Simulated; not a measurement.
# C (Fd-3m): Mo_C, q = 0

Aim: the structure, spin and electronic states of Mo_C in C (Fd-3m) with charge 0. The model is a cell of 128 host atoms with 1 C taken out and 1 Mo put in.

Calculated with an electronic-structure code; plane-wave PAW DFT, PBEsol; relaxation and single points of a defect supercell.

### Step 1. Starting point

The cell holds 128 atoms: 127 C and 1 Mo. Its edges and angles: a = 10.052 Å, b = 10.052 Å, c = 10.052 Å, α = 60.0°, β = 60.0°, γ = 60.0°. It derives from C (space group Fd-3m). Nearest the centre at fractional (0.500, 0.500, 0.500): Mo85 at 0.00 Å, C86 at 1.54 Å, C54 at 1.54 Å, C78 at 1.54 Å, C84 at 1.54 Å, C53 at 2.51 Å, C55 at 2.51 Å, C83 at 2.51 Å.

The host's dielectric constants go in as inputs: 5.87 for the electrons alone, 5.87 with the ions, from a response run on this crystal (DFPT, PBEsol) at that run's own cell.

The cell's shortest repeat is 10.1 Å.

### Step 2. Geometry, PBEsol

Random displacements of about 0.05 Å break the site symmetry at the start, so that the relaxation can reach a distorted minimum if there is one. Forces are taken at one point at (¼, ¼, ¼).

A first try with fixed occupations did not converge (128 cycles in all, 95 s). This run has a Fermi–Dirac width of 0.01 eV.

File q0.relax_smeared/input.yaml:

```yaml
crystal:
  lattice:
    - [0.0, 7.10752372, 7.10752372]
    - [7.10752372, 0.0, 7.10752372]
    - [7.10752372, 7.10752372, 0.0]
  atoms:
    - { symbol: C, position: [0.0, 0.0, 0.0] }
    - { symbol: C, position: [0.0625, 0.0625, 0.0625] }
[... 19 atom lines left out ...]
    - { symbol: C, position: [0.0625, 0.5625, 0.5625] }
[... 1 atom line left out ...]
    - { symbol: C, position: [0.0625, 0.5625, 0.8125] }
[... 21 atom lines left out ...]
    - { symbol: C, position: [0.3125, 0.3125, 0.5625] }
    - { symbol: C, position: [0.25, 0.25, 0.75] }
    - { symbol: C, position: [0.3125, 0.3125, 0.8125] }
[... 3 atom lines left out ...]
    - { symbol: C, position: [0.3125, 0.5625, 0.3125] }
    - { symbol: C, position: [0.25, 0.5, 0.5] }
    - { symbol: C, position: [0.3125, 0.5625, 0.5625] }
    - { symbol: C, position: [0.25, 0.5, 0.75] }
    - { symbol: C, position: [0.3125, 0.5625, 0.8125] }
[... 2 atom lines left out ...]
    - { symbol: C, position: [0.25, 0.75, 0.25] }
    - { symbol: C, position: [0.3125, 0.8125, 0.3125] }
    - { symbol: C, position: [0.25, 0.75, 0.5] }
    - { symbol: C, position: [0.3125, 0.8125, 0.5625] }
    - { symbol: C, position: [0.25, 0.75, 0.75] }
[... 6 atom lines left out ...]
    - { symbol: C, position: [0.5625, 0.0625, 0.5625] }
[... 1 atom line left out ...]
    - { symbol: C, position: [0.5625, 0.0625, 0.8125] }
[... 3 atom lines left out ...]
    - { symbol: C, position: [0.5625, 0.3125, 0.3125] }
    - { symbol: C, position: [0.5, 0.25, 0.5] }
    - { symbol: C, position: [0.5625, 0.3125, 0.5625] }
    - { symbol: C, position: [0.5, 0.25, 0.75] }
    - { symbol: C, position: [0.5625, 0.3125, 0.8125] }
[... 1 atom line left out ...]
    - { symbol: C, position: [0.5625, 0.5625, 0.0625] }
    - { symbol: C, position: [0.5, 0.5, 0.25] }
    - { symbol: C, position: [0.5625, 0.5625, 0.3125] }
    - { symbol: Mo, position: [0.5, 0.5, 0.5] }
    - { symbol: C, position: [0.5625, 0.5625, 0.5625] }
    - { symbol: C, position: [0.5, 0.5, 0.75] }
    - { symbol: C, position: [0.5625, 0.5625, 0.8125] }
[... 1 atom line left out ...]
    - { symbol: C, position: [0.5625, 0.8125, 0.0625] }
    - { symbol: C, position: [0.5, 0.75, 0.25] }
    - { symbol: C, position: [0.5625, 0.8125, 0.3125] }
    - { symbol: C, position: [0.5, 0.75, 0.5] }
    - { symbol: C, position: [0.5625, 0.8125, 0.5625] }
[... 7 atom lines left out ...]
    - { symbol: C, position: [0.8125, 0.0625, 0.5625] }
[... 4 atom lines left out ...]
    - { symbol: C, position: [0.75, 0.25, 0.25] }
    - { symbol: C, position: [0.8125, 0.3125, 0.3125] }
    - { symbol: C, position: [0.75, 0.25, 0.5] }
    - { symbol: C, position: [0.8125, 0.3125, 0.5625] }
    - { symbol: C, position: [0.75, 0.25, 0.75] }
[... 2 atom lines left out ...]
    - { symbol: C, position: [0.8125, 0.5625, 0.0625] }
    - { symbol: C, position: [0.75, 0.5, 0.25] }
    - { symbol: C, position: [0.8125, 0.5625, 0.3125] }
    - { symbol: C, position: [0.75, 0.5, 0.5] }
[... 5 atom lines left out ...]
    - { symbol: C, position: [0.75, 0.75, 0.25] }
[... 4 atom lines left out ...]
    - { symbol: C, position: [0.8125, 0.8125, 0.8125] }
  host:
    repeats: [4, 4, 4]
    atoms:
      - { symbol: C, position: [0.0, 0.0, 0.0] }
      - { symbol: C, position: [0.25, 0.25, 0.25] }
basis:
  ecutwfc: 420
  xc_grid: 2
hamiltonian:
  xc: pbesol
  pseudopotentials: { kind: paw, paw: { folder: soft_1 }, xc_functional: pbe }
kpoints:
  mp_grid: { grid: [1, 1, 1], shift: [0.25, 0.25, 0.25] }
scf:
  occupations: { method: fermi_dirac, width: 0.01 }
  max_iter: 100
output:
  forces: true
  charged_corrections:
    epsilon: 5.87
    static_epsilon: 5.87
    defect_position: [0.5, 0.5, 0.5]
relax:
  f_tol: 0.02
  max_steps: 80
  random_displacement: { amplitude: 0.05, seed: 6424 }
checkpoint:
  write: "../q0.relax_smeared.run"
  compress: false
  write_wavefunctions: true
  write_every: 100000
```

Command:

```bash
$ dft run input.yaml --threads 4 --pin off --max-ram 7536MiB --backend cpu --events-out ev --progress --plain --runs-dir out
```

Numbers of over 12 decimals in the logs are rounded to 6 here.

The log of the run:

```text
[... repeated set-up lines and file paths are left out, and long positions are rounded to six places ...]
Engine: dft, aarch64-unknown-linux-gnu
Pseudopotentials: kind: paw
Pseudopotential: C, paw, valence charge 4, recommended cutoff 420 eV (normal), soft_1/C.paw
Pseudopotential: Mo, paw, valence charge 14, recommended cutoff 420 eV (normal), soft_1/Mo.paw
Functional definition: PBEsol
  exchange = pbesol_x
  correlation = pbesol_c
Crystal: 128 atoms, lattice volume = 718.100 Å³
Basis set: ecut = 420 eV, 14163 PW (Γ), exchange–correlation on 144×144×144 points (8 copies of the dense FFT grid, shifted against one another)
Bands: 389, of which v1, the nominal top of the filled ones, is band 261 counted from 1 (260 counted from 0)
Symmetry: 1 space group operations
k-points: 1
Non-local potential: C, projectors of the file, l = 0: 2, l = 1: 2, l = 2: 1
Non-local potential: Mo, projectors of the file, l = 0: 3, l = 1: 2, l = 2: 2, l = 3: 1
PAW form: soft (Blöchl's): semilocal exchange-correlation on the pseudo side does not see the compensation charge
PAW frozen core: C, regenerated for the run's functional, and the local potential with it (the file was generated under x = pbe(κ = 0.804, μ = 0.219515), c = pbe(β = 0.066725))
PAW frozen core: Mo, regenerated for the run's functional, and the local potential with it (the file was generated under x = pbe(κ = 0.804, μ = 0.219515), c = pbe(β = 0.066725))
PAW one-centre angular grid: C, 110 points (default); XC on 64 Gauss nodes
PAW one-centre angular grid: Mo, 590 points (default); XC on 64 Gauss nodes
Initial density: superposition of atomic densities (chi_scale 0.1, normalization cell, long waves kept (reshape's long-wave potential 0.16 eV rms))
Initial wavefunctions: pseudopotential atomic-orbital guess
Functional: x = pbesol(κ = 0.804, μ = 0.123457), c = pbesol(β = 0.046)
SCF iter   1: F=—  HF=-36228.921216 eV  |F-HF|=—  |Δ(HF+E_count)|=         —  Δρ=1.46e-1  dr2=1.50e2  ethr=3.10e-3  ⟨swp⟩=6.0  Hψ=1440  notcnv=0  defer=115
preconditioner: auto → Resta (q_TF=auto, 2.587 Å⁻¹)  ε∞=4.4  [insulator: Δε(μ)=0.026 eV  Ē_g=17.062 eV  σ=0.010 eV  W_gap=0.57  n_scr=180 (ndim 8)  ℏωp=31.4 eV  f_vac=0.000  D(μ)=67.17/eV (n_scr^D=868)  ε∞_Penn≈4.4]
SCF iter   2: F=—  HF=-36197.165047 eV  |F-HF|=—  |Δ(HF+E_count)|=    3.18e1  Δρ=8.10e-2  dr2=3.58e1  ethr=3.10e-3  ⟨swp⟩=3.0  Hψ=727  notcnv=0  defer=118
SCF iter   3: F=—  HF=-36184.998323 eV  |F-HF|=—  |Δ(HF+E_count)|=    1.22e1  Δρ=2.82e-2  dr2=4.57e0  ethr=3.10e-3  ⟨swp⟩=2.0  Hψ=719  notcnv=0  defer=118
SCF iter   4: F=—  HF=-36183.877726 eV  |F-HF|=—  |Δ(HF+E_count)|=    1.12e0  Δρ=1.06e-2  dr2=7.63e-1  ethr=8.75e-4  ⟨swp⟩=4.0  Hψ=553  notcnv=0  defer=118
SCF iter   5: F=—  HF=-36183.959352 eV  |F-HF|=—  |Δ(HF+E_count)|=   8.16e-2  Δρ=1.57e-2  dr2=1.21e0  ethr=1.46e-4  ⟨swp⟩=2.0  Hψ=719  notcnv=0  defer=118
SCF iter   6: F=—  HF=-36183.836952 eV  |F-HF|=—  |Δ(HF+E_count)|=   1.22e-1  Δρ=7.49e-3  dr2=2.80e-1  ethr=1.46e-4  ⟨swp⟩=3.0  Hψ=545  notcnv=0  defer=118
SCF iter   7: F=—  HF=-36183.850440 eV  |F-HF|=—  |Δ(HF+E_count)|=   1.35e-2  Δρ=9.09e-3  dr2=3.85e-1  ethr=5.36e-5  ⟨swp⟩=2.0  Hψ=449  notcnv=0  defer=118
SCF iter   8: F=—  HF=-36183.823313 eV  |F-HF|=—  |Δ(HF+E_count)|=   2.71e-2  Δρ=3.79e-3  dr2=6.76e-2  ethr=5.36e-5  ⟨swp⟩=2.0  Hψ=272  notcnv=0  defer=118
SCF iter   9: F=—  HF=-36183.827143 eV  |F-HF|=—  |Δ(HF+E_count)|=   3.83e-3  Δρ=6.17e-3  dr2=1.71e-1  ethr=1.29e-5  ⟨swp⟩=3.0  Hψ=543  notcnv=0  defer=118  recentre
SCF iter  10: F=—  HF=-36183.823031 eV  |F-HF|=—  |Δ(HF+E_count)|=   4.11e-3  Δρ=3.69e-3  dr2=6.40e-2  ethr=1.29e-5  ⟨swp⟩=2.0  Hψ=273  notcnv=0  defer=118
SCF iter  11: F=—  HF=-36183.820424 eV  |F-HF|=—  |Δ(HF+E_count)|=   2.61e-3  Δρ=8.99e-4  dr2=3.65e-3  ethr=1.23e-5  ⟨swp⟩=1.0  Hψ=271  notcnv=0  defer=118
SCF iter  12: F=—  HF=-36183.819548 eV  |F-HF|=—  |Δ(HF+E_count)|=   8.76e-4  Δρ=2.55e-4  dr2=2.72e-4  ethr=6.99e-7  ⟨swp⟩=1.0  Hψ=389  notcnv=0  defer=118
SCF iter  13: F=—  HF=-36183.819534 eV  |F-HF|=—  |Δ(HF+E_count)|=   1.34e-5  Δρ=1.30e-4  dr2=8.50e-5  ethr=5.22e-8  ⟨swp⟩=2.0  Hψ=318  notcnv=0  defer=118
SCF iter  14: F=—  HF=-36183.819531 eV  |F-HF|=—  |Δ(HF+E_count)|=   2.93e-6  Δρ=4.90e-5  dr2=1.33e-5  ethr=1.63e-8  ⟨swp⟩=1.0  Hψ=271  notcnv=0  defer=118
SCF iter  15: F=-36183.819530 eV  HF=-36183.819531 eV  |F-HF|=8.57e-7  |Δ(HF+E_count)|=   6.20e-7  Δρ=1.21e-5  dr2=1.03e-6  ethr=1.92e-9  ⟨swp⟩=3.0  Hψ=886  notcnv=0
SCF 1 converged in 15 iterations: F = -36183.819530 eV  dr2 = 1.03e-6
  greatest PAW one-centre occupation: 1.017 electrons in one spin orbital (limit 2), on the Mo atom at site 84 (counted from 0), in its partial waves of l = 1
relax step   1: F+E_penalty+E_count = -36183.81952978 eV  Δ(F+E_penalty+E_count) = +0.000e0 eV  max|allowed force component| = 1.914e1 eV/Å  Δτ_max = 0.0000 Å  (15 SCF iters, dr2 threshold 1.00e-5 eV, accepted)
[... the SCF cycles and remarks between the steps are left out from here to the last step ...]
relax step   2: F+E_penalty+E_count = -36203.10239754 eV  Δ(F+E_penalty+E_count) = -1.928e1 eV  max|allowed force component| = 6.991e0 eV/Å  Δτ_max = 0.1956 Å  (13 SCF iters, dr2 threshold 1.00e-4 eV, accepted)
relax step   3: F+E_penalty+E_count = -36207.47919306 eV  Δ(F+E_penalty+E_count) = -4.377e0 eV  max|allowed force component| = 1.409e0 eV/Å  Δτ_max = 0.1329 Å  (11 SCF iters, dr2 threshold 1.00e-4 eV, accepted)
relax step   4: F+E_penalty+E_count = -36207.65632117 eV  Δ(F+E_penalty+E_count) = -1.771e-1 eV  max|allowed force component| = 1.682e-1 eV/Å  Δτ_max = 0.0493 Å  (11 SCF iters, dr2 threshold 1.00e-4 eV, accepted)
relax step   5: F+E_penalty+E_count = -36207.65877395 eV  Δ(F+E_penalty+E_count) = -2.453e-3 eV  max|allowed force component| = 1.511e-2 eV/Å  Δτ_max = 0.0051 Å  (8 SCF iters, dr2 threshold 1.77e-6 eV, accepted)
iter 1 solved again at ethr=2.51e-10 eV; its pass at ethr=3.10e-3 eV (dr2=1.31e-6 eV) is discarded
SCF iter   1: F=—  HF=-36207.658772 eV  |F-HF|=—  |Δ(HF+E_count)|=         —  Δρ=1.57e-5  dr2=1.32e-6  ethr=2.51e-10  ⟨swp⟩=1.0  Hψ=1082  notcnv=0  defer=121
SCF iter   2: F=—  HF=-36207.658776 eV  |F-HF|=—  |Δ(HF+E_count)|=   4.13e-6  Δρ=1.20e-4  dr2=5.69e-5  ethr=2.51e-10  ⟨swp⟩=2.0  Hψ=530  notcnv=0  defer=121
SCF iter   3: F=—  HF=-36207.658775 eV  |F-HF|=—  |Δ(HF+E_count)|=   1.38e-6  Δρ=4.48e-6  dr2=3.18e-7  ethr=2.51e-10  ⟨swp⟩=2.0  Hψ=530  notcnv=0  defer=121
SCF iter   4: F=-36207.658775 eV  HF=-36207.658775 eV  |F-HF|=2.83e-8  |Δ(HF+E_count)|=   5.93e-8  Δρ=2.51e-6  dr2=3.69e-8  ethr=1.92e-11  ⟨swp⟩=2.0  Hψ=1053  notcnv=0
SCF 6 converged in 4 iterations: F = -36207.658775 eV  dr2 = 3.69e-8
relax step   6: F+E_penalty+E_count = -36207.65877481 eV  Δ(F+E_penalty+E_count) = -8.594e-7 eV  max|allowed force component| = 1.510e-2 eV/Å  Δτ_max = 0.0000 Å  (4 SCF iters, accepted)
NSCF: frozen V_eff on 1 k-points
the band table was solved once a step of the walk had ended and its energy, with any forces and stress, was formed, with the checks that follow a solve (1624 applications of the Hamiltonian). They found nothing against the state; [...]
SCF converged after 4 iterations
Free energy (F): -36207.658775 eV
Harris-Foulkes:  -36207.658775 eV  (|F-HF|=2.83e-8)
Internal energy: -36207.631049 eV  (E = F + TS)
E sigma→0 (E₀):  -36207.644912 eV
Entropy (-TS):   -0.027726 eV (-0.217 meV/atom)
Fermi energy:    15.590730 eV
--- Per-component energies (eV) ---
  E_band       = 2307.144985
  E_kinetic    = 11934.085720
  E_local      = -8007.721021  (includes V_loc(G=0)·N_el)
  E_nonlocal   = 3082.435048
  E_hartree    = 2086.599300
  E_xc         = -6219.651220
  E_vxc        = -7708.949786  (∫ρ·V_xc dr)
  E_paw        = -15366.233490  (= ΣΔE_a)
  E_vpaw       = -1165.906031  (= ΣTr[D̂ρ^β])
  E_aug_tail   = 0.002665  (compensation charges beyond the density's cutoff)
  E_ewald      = -23720.037114
  E_core_change = 2.889062  (= ΣΔE_core)
  E_smearing   = -0.027726  (= −TS)
  E_closure    = 0.000000  (closes the sum)
  Σ components = -36207.658775   (vs F -36207.658775, Δ=0.00e0)
--- Forces (eV/Å), atoms counted from 1 ---
  atom   1  C      0.00108389     0.00351836    -0.00159174
  atom   2  C     -0.00219872    -0.00499336    -0.00189743
  [... 50 atoms left out ...]
  atom  53  C      0.00677518    -0.00063362    -0.00008597
  atom  54  C     -0.00068744     0.00512785    -0.00351787
  atom  55  C      0.00312912    -0.00101387    -0.00304864
  [... 5 atoms left out ...]
  atom  61  C     -0.00501531     0.00366183     0.00568562
  [... 16 atoms left out ...]
  atom  78  C     -0.00459793    -0.00044938    -0.00751964
  atom  79  C      0.00446785    -0.00347851     0.00697224
  [... 4 atoms left out ...]
  atom  84  C     -0.00150345     0.01365401     0.00215535
  atom  85  Mo    -0.00084287    -0.01509541     0.00590689
  atom  86  C     -0.01190270    -0.01292622    -0.00875047
  atom  87  C      0.00918141     0.01109188     0.00736336
  [... 41 atoms left out ...]
  max |Σ_I F_I| component: 1.86e-5 eV/Å
--- Band table (eV) ---
  k-point 0: bands = ["-44.7684", "-19.4487", "-19.4464", "-19.4431", [... 381 left out ...] "24.7302", "24.7303", "24.7763", "24.8183"]
--- Relaxed structure (6 steps of the walk, 6 accepted, 0 SCFs on fresh bases) ---
  F+E_penalty+E_count = -36207.65877481 eV   max|allowed force component| = 1.510e-2 eV/Å
  atoms:
    - { symbol: C, position: [0.000533, -0.000112, 0.000288] }
    - { symbol: C, position: [0.063070, 0.062417, 0.062838] }
    [... 50 atoms left out ...]
    - { symbol: C, position: [0.243403, 0.501101, 0.501486] }
    - { symbol: C, position: [0.274094, 0.575865, 0.576214] }
    - { symbol: C, position: [0.243855, 0.500904, 0.755150] }
    [... 5 atoms left out ...]
    - { symbol: C, position: [0.243796, 0.754785, 0.501319] }
    [... 16 atoms left out ...]
    - { symbol: C, position: [0.576531, 0.273380, 0.576274] }
    - { symbol: C, position: [0.501559, 0.243141, 0.755200] }
    [... 4 atoms left out ...]
    - { symbol: C, position: [0.576427, 0.575861, 0.273854] }
    - { symbol: Mo, position: [0.499211, 0.498442, 0.498989] }
    - { symbol: C, position: [0.574869, 0.574213, 0.574661] }
    - { symbol: C, position: [0.501646, 0.501002, 0.754589] }
    [... 41 atoms left out ...]
```

Elapsed: 1.8 min, on 4 threads of Arm Neoverse V2, shared host; peak memory 1.9 GiB.

Relaxation path:

```csv
step,energy less that of the first step (eV),largest force component (eV/Å)
1,0.0000,19.1421
2,-19.2829,6.9909
3,-23.6597,1.4087
4,-23.8368,0.1682
5,-23.8392,0.0151
6,-23.8392,0.0151
```

The atoms that moved most (Å, from the sites as typed, ahead of the random displacement, the mean shift of all atoms taken out):

```csv
atom,dx,dy,dz,length
C78,-0.182,0.192,-0.181,0.320
C84,-0.181,-0.182,0.191,0.320
C54,0.191,-0.182,-0.181,0.320
C86,0.168,0.168,0.168,0.291
C83,-0.042,-0.042,0.017,0.062
C53,0.017,-0.042,-0.042,0.062
C77,-0.042,0.017,-0.042,0.062
C109,-0.041,0.042,-0.013,0.060
```

The largest force component ends at 0.0151 eV/Å, within the tolerance of 0.02 eV/Å. The energy fell by 23.84 eV, counted from the randomly displaced start.

Neighbours of Mo85 at the end:

```csv
atom,distance (Å)
C78,1.848
C54,1.848
C84,1.848
C86,1.864
C77,2.545
C53,2.546
C83,2.546
C79,2.571
C55,2.571
C115,2.571
C109,2.571
C91,2.572
C61,2.572
C117,2.594
C87,2.595
C93,2.595
```

[end of part 1 of 2]

[Logs are printed without paths, hosts, clocks, repeated set-up lines and the standing remarks that a program may print on its own settings, such as how far it seeks lower states.]

[Hosts, paths, dates, database ids (printed as entryN), source tags and the programs' standing remarks are cut or masked in the printed files.]

[A defect's name tells the site on which it was built; relaxed atoms can leave that site.]

[For some hosts the program warned that the k-mesh of the response run may be too coarse for force constants and the static dielectric constant; such warnings are not shown here.]
